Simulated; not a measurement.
## The antisite Se_Cd in CdSe (P6_3mc) at charge 0

Aim: the structure, spin and electronic states of Se_Cd in CdSe (P6_3mc) with charge 0. The model is a cell of 72 host atoms with 1 Cd taken out and 1 Se put in.

Method: plane-wave PAW DFT, r2SCAN and PBEsol; relaxation and single points of a defect supercell.

## (1) The structure

The cell holds 72 atoms: 35 Cd and 37 Se. Cell: a = 13.023 Å, b = 13.023 Å, c = 14.159 Å, α = 90.0°, β = 90.0°, γ = 120.0°. It derives from CdSe (space group P6_3mc). Nearest the centre at fractional (0.444, 0.556, 0.500): Se37 at 0.00 Å, Se12 at 2.66 Å, Se44 at 2.66 Å, Se36 at 2.66 Å, Se39 at 2.66 Å, Cd14 at 4.34 Å, Cd46 at 4.34 Å, Cd10 at 4.34 Å.

Coordinates:

```xyz
72
Lattice="13.0227 0.0000 0.0000 -6.5113 11.2780 0.0000 0.0000 0.0000 14.1593" Properties=species:S:1:pos:R:3 pbc="T T T"
Cd    0.0000    2.5062    0.0004
Cd    2.1704    1.2531    3.5402
Se    0.0000    2.5062    2.6615
Se    2.1704    1.2531    6.2014
Cd    0.0000    2.5062    7.0801
Cd    2.1704    1.2531   10.6199
Se    0.0000    2.5062    9.7412
Se    2.1704    1.2531   13.2810
Cd   -2.1704    6.2655    0.0004
Cd    0.0000    5.0124    3.5402
Se   -2.1704    6.2655    2.6615
Se    0.0000    5.0124    6.2014
Cd   -2.1704    6.2655    7.0801
Cd    0.0000    5.0124   10.6199
Se   -2.1704    6.2655    9.7412
Se    0.0000    5.0124   13.2810
Cd   -4.3409   10.0249    0.0004
Cd   -2.1704    8.7718    3.5402
Se   -4.3409   10.0249    2.6615
Se   -2.1704    8.7718    6.2014
Cd   -4.3409   10.0249    7.0801
Cd   -2.1704    8.7718   10.6199
Se   -4.3409   10.0249    9.7412
Se   -2.1704    8.7718   13.2810
Cd    4.3409    2.5062    0.0004
Cd    6.5113    1.2531    3.5402
Se    4.3409    2.5062    2.6615
Se    6.5113    1.2531    6.2014
Cd    4.3409    2.5062    7.0801
Cd    6.5113    1.2531   10.6199
Se    4.3409    2.5062    9.7412
Se    6.5113    1.2531   13.2810
Cd    2.1704    6.2655    0.0004
Cd    4.3409    5.0124    3.5402
Se    2.1704    6.2655    2.6615
Se    4.3409    5.0124    6.2014
Se    2.1704    6.2655    7.0801
Cd    4.3409    5.0124   10.6199
Se    2.1704    6.2655    9.7412
Se    4.3409    5.0124   13.2810
Cd    0.0000   10.0249    0.0004
Cd    2.1704    8.7718    3.5402
Se    0.0000   10.0249    2.6615
Se    2.1704    8.7718    6.2014
Cd    0.0000   10.0249    7.0801
Cd    2.1704    8.7718   10.6199
Se    0.0000   10.0249    9.7412
Se    2.1704    8.7718   13.2810
Cd    8.6818    2.5062    0.0004
Cd   10.8522    1.2531    3.5402
Se    8.6818    2.5062    2.6615
Se   10.8522    1.2531    6.2014
Cd    8.6818    2.5062    7.0801
Cd   10.8522    1.2531   10.6199
Se    8.6818    2.5062    9.7412
Se   10.8522    1.2531   13.2810
Cd    6.5113    6.2655    0.0004
Cd    8.6818    5.0124    3.5402
Se    6.5113    6.2655    2.6615
Se    8.6818    5.0124    6.2014
Cd    6.5113    6.2655    7.0801
Cd    8.6818    5.0124   10.6199
Se    6.5113    6.2655    9.7412
Se    8.6818    5.0124   13.2810
Cd    4.3409   10.0249    0.0004
Cd    6.5113    8.7718    3.5402
Se    4.3409   10.0249    2.6615
Se    6.5113    8.7718    6.2014
Cd    4.3409   10.0249    7.0801
Cd    6.5113    8.7718   10.6199
Se    4.3409   10.0249    9.7412
Se    6.5113    8.7718   13.2810
```

The host's dielectric constants go in as inputs: (8.02, 8.02, 8.09) for the electrons alone, (11.43, 11.43, 12.09) with the ions, computed on the host (DFPT, PBEsol, on the r2SCAN cell), and a cell off the functional's own equilibrium shifts the ionic part.

The cell's shortest repeat is 13.0 Å.

## (2) Relaxing the atoms, r2SCAN

Each atom starts 0.05 Å or so off its site in a random direction: a symmetric start keeps its symmetry, and would miss off-centre moves and Jahn–Teller distortions. Forces are taken at one point at (¼, ¼, ¼).

Input file q0.relax/input.yaml:

```yaml
crystal:
  lattice:
    - [4.34089839, 0.0, 0.0]
    - [-2.17044919, 3.75932828, 0.0]
    - [0.0, 0.0, 7.07966347]
  atoms:
    - { symbol: Cd, position: [0.33333333, 0.66666667, 5.722e-05] }
    - { symbol: Cd, position: [0.66666667, 0.33333333, 0.50005722] }
    - { symbol: Se, position: [0.33333333, 0.66666667, 0.37594278] }
    - { symbol: Se, position: [0.66666667, 0.33333333, 0.87594278] }
  supercell: [3, 3, 2]
  defects: [{ substitution: { at: 36, symbol: Se } }]
basis:
  ecutwfc: 500
  xc_grid: 2
hamiltonian:
  xc: r2scan
  pseudopotentials: { kind: paw, paw: { folder: soft_1 } }
kpoints:
  mp_grid: { grid: [1, 1, 1], shift: [0.25, 0.25, 0.25] }
scf:
  occupations: { method: fixed }
  max_iter: 100
output:
  forces: true
  charged_corrections:
    epsilon: [8.02, 8.02, 8.09]
    static_epsilon: [11.43, 11.43, 12.09]
relax:
  f_tol: 0.02
  max_steps: 80
  random_displacement: { amplitude: 0.05, seed: 1966 }
checkpoint:
  write: "../q0.relax.run"
  compress: false
  write_wavefunctions: true
  write_every: 100000
```

Started as:

```
> dft run input.yaml --threads 32 --pin off --max-ram 56524MiB --backend cuda --events-out ev --progress --plain --runs-dir out --max-vram 78GiB
```

The program printed:

```text
Engine: dft, aarch64-unknown-linux-gnu
[...]
Pseudopotential: Cd, paw, valence charge 20, recommended cutoff 500 eV (meta_gga), soft_1/Cd.paw
Pseudopotential: Se, paw, valence charge 16, recommended cutoff 500 eV (meta_gga), soft_1/Se.paw
Functional definition: r2SCAN
[...]
Crystal: 72 atoms, lattice volume = 2079.577 Å³
Basis set: ecut = 500 eV, 52785 PW (Γ), exchange–correlation on 192×192×216 points (8 copies of the dense FFT grid, shifted against one another)
Bands: 776, of which v1, the nominal top of the filled ones, is band 646 counted from 1 (645 counted from 0)
[...]
k-points: 1
[...]
Functional: x = r2scan, c = r2scan; τ floored in thin density (d = 2e-4 eV/Å³)
[...]
SCF iter   2: F=—  HF=-492131.493158 eV  |F-HF|=—  |Δ(HF+E_count)|=    2.38e1  Δρ=2.15e-2  dr2=8.53e0  dr2_τ=7.32e-1  ethr=3.10e-3  ⟨swp⟩=4.0  Hψ=1378  notcnv=0  defer=128
[...]
SCF 1 converged in 18 iterations: F = -492130.415830 eV  dr2 = 6.00e-6
[...]
relax step   1: F+E_penalty+E_count = -492130.41582991 eV  Δ(F+E_penalty+E_count) = +0.000e0 eV  max|allowed force component| = 1.434e0 eV/Å  Δτ_max = 0.0000 Å  (18 SCF iters, dr2 threshold 1.00e-5 eV [...]
[...]
SCF iter   2: F=—  HF=-492131.498550 eV  |F-HF|=—  |Δ(HF+E_count)|=    2.10e0  Δρ=3.52e-3  dr2=2.38e-1  dr2_τ=6.72e-3  ethr=1.26e-4  ⟨swp⟩=3.0  Hψ=1301  notcnv=0  defer=128
[...]
SCF iter   8: F=-492131.497686 eV  HF=-492131.497678 eV  |F-HF|=7.79e-6  |Δ(HF+E_count)|=   3.57e-5  Δρ=3.79e-5  dr2=3.83e-5  dr2_τ=6.55e-7  ethr=7.74e-9  ⟨swp⟩=2.0  Hψ=2373  notcnv=0
SCF 2 converged in 8 iterations: F = -492131.497686 eV  dr2 = 3.83e-5
[...]
relax step   8: F+E_penalty+E_count = -492132.60644513 eV  Δ(F+E_penalty+E_count) = -3.326e-3 eV  max|allowed force component| = 1.412e-2 eV/Å  Δτ_max = 0.0329 Å  (8 SCF iters, accepted)
[...]
SCF converged after 2 iterations
[...]
```

Wall time 16 s (1 × NVIDIA GB200 with 32 threads of Arm Neoverse V2, shared host); peak memory 3.8 GiB; 37 s of CPU time.

The steps of the relaxation:

```
step  energy less that of the first step (eV)  largest force component (eV/Å)
   1                                   0.0000                          1.4343
   2                                  -1.0819                          2.2332
   3                                  -1.5448                          1.4596
   4                                  -1.8827                          0.8240
   5                                  -2.0722                          0.2443
   6                                  -2.1591                          0.2594
   7                                  -2.1873                          0.0494
   8                                  -2.1906                          0.0141
```

The atoms that moved most (Å, from the sites as typed, ahead of the random displacement, the mean shift of all atoms taken out):

```
atom      dx      dy      dz  length
Se37   0.024  -0.847   0.352   0.917
Cd42   0.003   0.152   0.098   0.181
Cd69  -0.146   0.013  -0.089   0.171
Se39   0.012  -0.058   0.130   0.143
Cd45   0.102   0.013  -0.088   0.135
Se35   0.013   0.131  -0.016   0.133
Cd38   0.069  -0.080   0.060   0.122
Cd46   0.012   0.058  -0.106   0.121
```

The largest force component ends at 0.0141 eV/Å, within the tolerance of 0.02 eV/Å. The energy fell by 2.19 eV, counted from the randomly displaced start.

Neighbours of Se37 at the end:

```
atom  distance (Å)
Se39         2.563
Se36         2.588
Se12         2.607
Se44         3.481
Cd29         3.703
 Cd5         3.712
Cd38         3.961
Cd14         3.966
```

## (3) Single point

The relaxed structure is kept and the sampling changed to a 2×2×2 shifted mesh. This run also reports how far each state near the gap is spread.

The sampling is now a 2×2×2 shifted mesh.

Input file q0.point/input.yaml:

```yaml
crystal:
  checkpoint: "../q0.relax.run"
  host: checkpoint
basis:
  ecutwfc: 500
  xc_grid: 2
hamiltonian:
  xc: r2scan
  pseudopotentials: { kind: paw, paw: { folder: soft_1 } }
kpoints:
  mp_grid: { grid: [2, 2, 2], shift: [0.5, 0.5, 0.5] }
scf:
  occupations: { method: fermi_dirac, width: 0.01 }
  max_iter: 100
output:
  forces: true
  eigenvalues: true
  charged_corrections:
    epsilon: [8.02, 8.02, 8.09]
    static_epsilon: [11.43, 11.43, 12.09]
    defect_position: [0.444444, 0.555556, 0.500029]
  eigenstates: { localisation: true }
  populations: true
  band_densities: [{ bands: [v1, v1] }, { bands: [c1, c1] }]
  write_density: true
  write_potential: true
  volumetric_format: npy
  elf: true
checkpoint:
  read: "../q0.relax.run"
  write: "../q0.point.run"
  compress: false
  write_wavefunctions: false
  write_every: 100000
```

The program printed:

```text
crystal.checkpoint: the structure is that of <dir>, a `relax` run, at its step 8: its result, under r2scan at a charge of 0 e; 72 atoms read, 0 with a starting moment; crystal.structure_sha256 for thi [...]
[...]
Crystal: 72 atoms, lattice volume = 2079.577 Å³
Basis set: ecut = 500 eV, 52785 PW (Γ), exchange–correlation on 192×192×216 points (8 copies of the dense FFT grid, shifted against one another)
Bands: 776, of which v1, the nominal top of the filled ones, is band 646 counted from 1 (645 counted from 0)
[...]
SCF iter   2: F=—  HF=-492131.701083 eV  |F-HF|=—  |Δ(HF+E_count)|=   1.09e-2  Δρ=4.10e-4  dr2=3.59e-3  dr2_τ=4.82e-5  ethr=9.75e-7  ⟨swp⟩=2.0  Hψ=3548  notcnv=0
[...]
SCF iter   6: F=—  HF=-492131.716686 eV  |F-HF|=—  |Δ(HF+E_count)|=   1.33e-6  Δρ=3.89e-6  dr2=7.66e-7  dr2_τ=2.13e-8  ethr=2.15e-10  ⟨swp⟩=2.0  Hψ=5128  notcnv=0
SCF iter   7: F=-492131.716686 eV  HF=-492131.716686 eV  |F-HF|=1.37e-8  |Δ(HF+E_count)|=   1.67e-7  Δρ=1.31e-6  dr2=3.96e-8  dr2_τ=8.70e-10  ethr=7.74e-12  ⟨swp⟩=7.5  Hψ=19627  notcnv=0
SCF 1 converged in 7 iterations: F = -492131.716686 eV  dr2 = 3.96e-8
[...]
SCF converged after 7 iterations
[...]
--- Löwdin populations: 72 sites ---
[...]
spilling = 0.004861 (of n_electrons = 1292.000000)
--- Band densities, each state counted as filled ---
[...]
```

It took 12 s on 1 × NVIDIA GB200 with 32 threads; peak memory 5.9 GiB.

In the SCF lines HF is the Harris–Foulkes energy and dr2 the Hartree energy of the density residual, in eV; the loop may stop once dr2 is under the threshold and the program's other checks hold. Hψ counts applications of the Hamiltonian.

Under r2SCAN at a 2×2×2 shifted mesh the largest force component on this structure is 0.05 eV/Å.

From eigenstates.tsv, first k-point; energies on the run's zero. The participation number counts the atoms that a state is spread over, of 72; bands count from 0.

```
spin  band  energy (eV)  occupation  participation  largest share on  share
both   640        6.160        2.00           46.0              Se44   0.04
both   641        6.198        2.00           38.2              Se44   0.08
both   642        6.300        2.00           29.0              Se12   0.09
both   643        6.367        2.00           37.9              Se12   0.07
both   644        6.392        2.00           32.9              Se44   0.09
both   645        6.951        2.00            4.8              Se37   0.37
both   646        8.530        0.00            6.4              Se37   0.34
both   647        8.741        0.00            6.0              Se37   0.35
both   648        8.969        0.00           63.3              Se37   0.04
both   649        9.482        0.00           61.5              Cd62   0.03
both   650        9.554        0.00           59.7              Cd14   0.04
```

Under r2SCAN at the first k-point of a 2×2×2 shifted mesh, the highest filled state is spread over 5 of 72 atoms, and the lowest empty one, 1.58 eV above it, is spread over 6 of 72 atoms.

## (4) Levels and charges at this geometry, PBEsol

PBEsol on the same structure is run to see how far the result rests on the functional, though not on the errors that semilocal functionals share; the sampling changes too, to one point at (¼, ¼, ¼), so differences hold both changes. This run also reports how far each state near the gap is spread.

The sampling is now one point at (¼, ¼, ¼).

Input file q0.pbesol/input.yaml:

```yaml
crystal:
  checkpoint: "../q0.relax.run"
  host: checkpoint
basis:
  ecutwfc: 420
  xc_grid: 2
hamiltonian:
  xc: pbesol
  pseudopotentials: { kind: paw, paw: { folder: soft_1 }, xc_functional: pbe }
kpoints:
  mp_grid: { grid: [1, 1, 1], shift: [0.25, 0.25, 0.25] }
scf:
  occupations: { method: fermi_dirac, width: 0.01 }
  max_iter: 100
output:
  forces: true
  eigenvalues: true
  charged_corrections:
    epsilon: [8.02, 8.02, 8.09]
    static_epsilon: [11.43, 11.43, 12.09]
    defect_position: [0.444444, 0.555556, 0.500029]
  eigenstates: { localisation: true }
  populations: true
  band_densities: [{ bands: [v1, v1] }, { bands: [c1, c1] }]
  write_density: true
  write_potential: true
  volumetric_format: npy
checkpoint:
  write: "../q0.pbesol.run"
  compress: false
  write_wavefunctions: false
  write_every: 100000
```

The program printed:

```text
[...]
Crystal: 72 atoms, lattice volume = 2079.577 Å³
Basis set: ecut = 420 eV, 40691 PW (Γ), exchange–correlation on 180×180×192 points (8 copies of the dense FFT grid, shifted against one another)
Bands: 776, of which v1, the nominal top of the filled ones, is band 646 counted from 1 (645 counted from 0)
[...]
k-points: 1
[...]
SCF iter   2: F=—  HF=-487182.910653 eV  |F-HF|=—  |Δ(HF+E_count)|=    2.56e1  Δρ=2.00e-2  dr2=9.07e0  ethr=3.10e-3  ⟨swp⟩=5.0  Hψ=1413  notcnv=0  defer=125
[...]
SCF iter  11: F=—  HF=-487179.828064 eV  |F-HF|=—  |Δ(HF+E_count)|=   2.72e-6  Δρ=3.35e-6  dr2=3.84e-7  ethr=1.77e-10  ⟨swp⟩=2.0  Hψ=1157  notcnv=0  defer=125
SCF iter  12: F=-487179.828065 eV  HF=-487179.828065 eV  |F-HF|=3.04e-8  |Δ(HF+E_count)|=   5.70e-7  Δρ=1.16e-6  dr2=5.29e-8  ethr=7.74e-12  ⟨swp⟩=15.0  Hψ=7674  notcnv=0
SCF 1 converged in 12 iterations: F = -487179.828065 eV  dr2 = 5.29e-8
[...]
SCF converged after 12 iterations
Free energy (F): -487179.828065 eV
[...]
--- Löwdin populations: 72 sites ---
[...]
spilling = 0.005448 (of n_electrons = 1292.000000)
--- Band densities, each state counted as filled ---
[...]
```

Wall time 4.3 s (1 × NVIDIA GB200 with 32 threads); peak memory 1.9 GiB; 30 s of CPU time.

Under PBEsol at one point at (¼, ¼, ¼) the largest force component on this structure is 0.09 eV/Å.

Under PBEsol at one point at (¼, ¼, ¼), the highest filled state is spread over 5 of 72 atoms, and the lowest empty one, 1.28 eV above it, is spread over 10 of 72 atoms.

From the caveats of place-levels on the r2SCAN run of this state at a 2×2×2 shifted mesh, each cut to its opening words:

- charge 0: its displacements don't fall off away from the defect: farther atoms stand 0.028 Å off the host's places

## (5) Results

- charge: 0
- total moment: none, the run has no spin polarisation
- energy gained in the first finished relaxation of this state as set up: 2.19 eV, from the randomly displaced start
- largest displacement from the ideal sites (r2SCAN): 0.92 Å
- neighbours of Se37 (r2SCAN): Se 2.56, Se 2.59, Se 2.61, Se 3.48, Cd 3.70, Cd 3.71 Å
- move of Se37 off its site: 0.92 Å
- highest filled state at the first k-point (r2SCAN, 2×2×2 shifted mesh): spread over 5 of 72 atoms
- lowest empty state at the first k-point (r2SCAN, 2×2×2 shifted mesh): 1.58 eV above it, spread over 6 of 72 atoms
- highest filled state at the first k-point (PBEsol, one point at (¼, ¼, ¼)): spread over 5 of 72 atoms
- lowest empty state at the first k-point (PBEsol, one point at (¼, ¼, ¼)): 1.28 eV above it, spread over 10 of 72 atoms

**Reading.** At charge 0 the cell relaxes by 2.19 eV from its start (a figure that depends in part on that start) in its first finished relaxation; after the last one (r2SCAN) atoms stand up to 0.92 Å from the ideal sites; at the first k-point (r2SCAN, 2×2×2 shifted mesh) the highest filled state is spread over 5 of 72 atoms and the lowest empty one lies 1.58 eV above it. place-levels (r2SCAN) holds charge 0 at 0 μB, and puts (+1/0) at 0.22 eV and (0/−1) at 1.40 eV (no change of the lowest state) above the valence top, with a gap of 1.10 eV. The energy fell by 2.191 eV from the randomly displaced start; against the sites as typed, Se37 ends farthest off, by 0.92 Å, once the mean shift is taken out. Se37 ends 0.92 Å from where it was put, so the defect's name tells the start alone. Limits (r2SCAN results): r2SCAN makes the gap too small and tends to spread out bound carriers; spin–orbit coupling, which can matter with heavy atoms, is left out.

[Logs are printed without paths, hosts, clocks, repeated set-up lines and the standing remarks that a program may print on its own settings, such as how far it seeks lower states.]

[Hosts, paths, dates, database ids (printed as entryN), source tags and the programs' standing remarks are cut or masked in the printed files.]

[A defect's name tells the site on which it was built; relaxed atoms can leave that site.]

[For some hosts the program warned that the k-mesh of the response run may be too coarse for force constants and the static dielectric constant; such warnings are not shown here.]
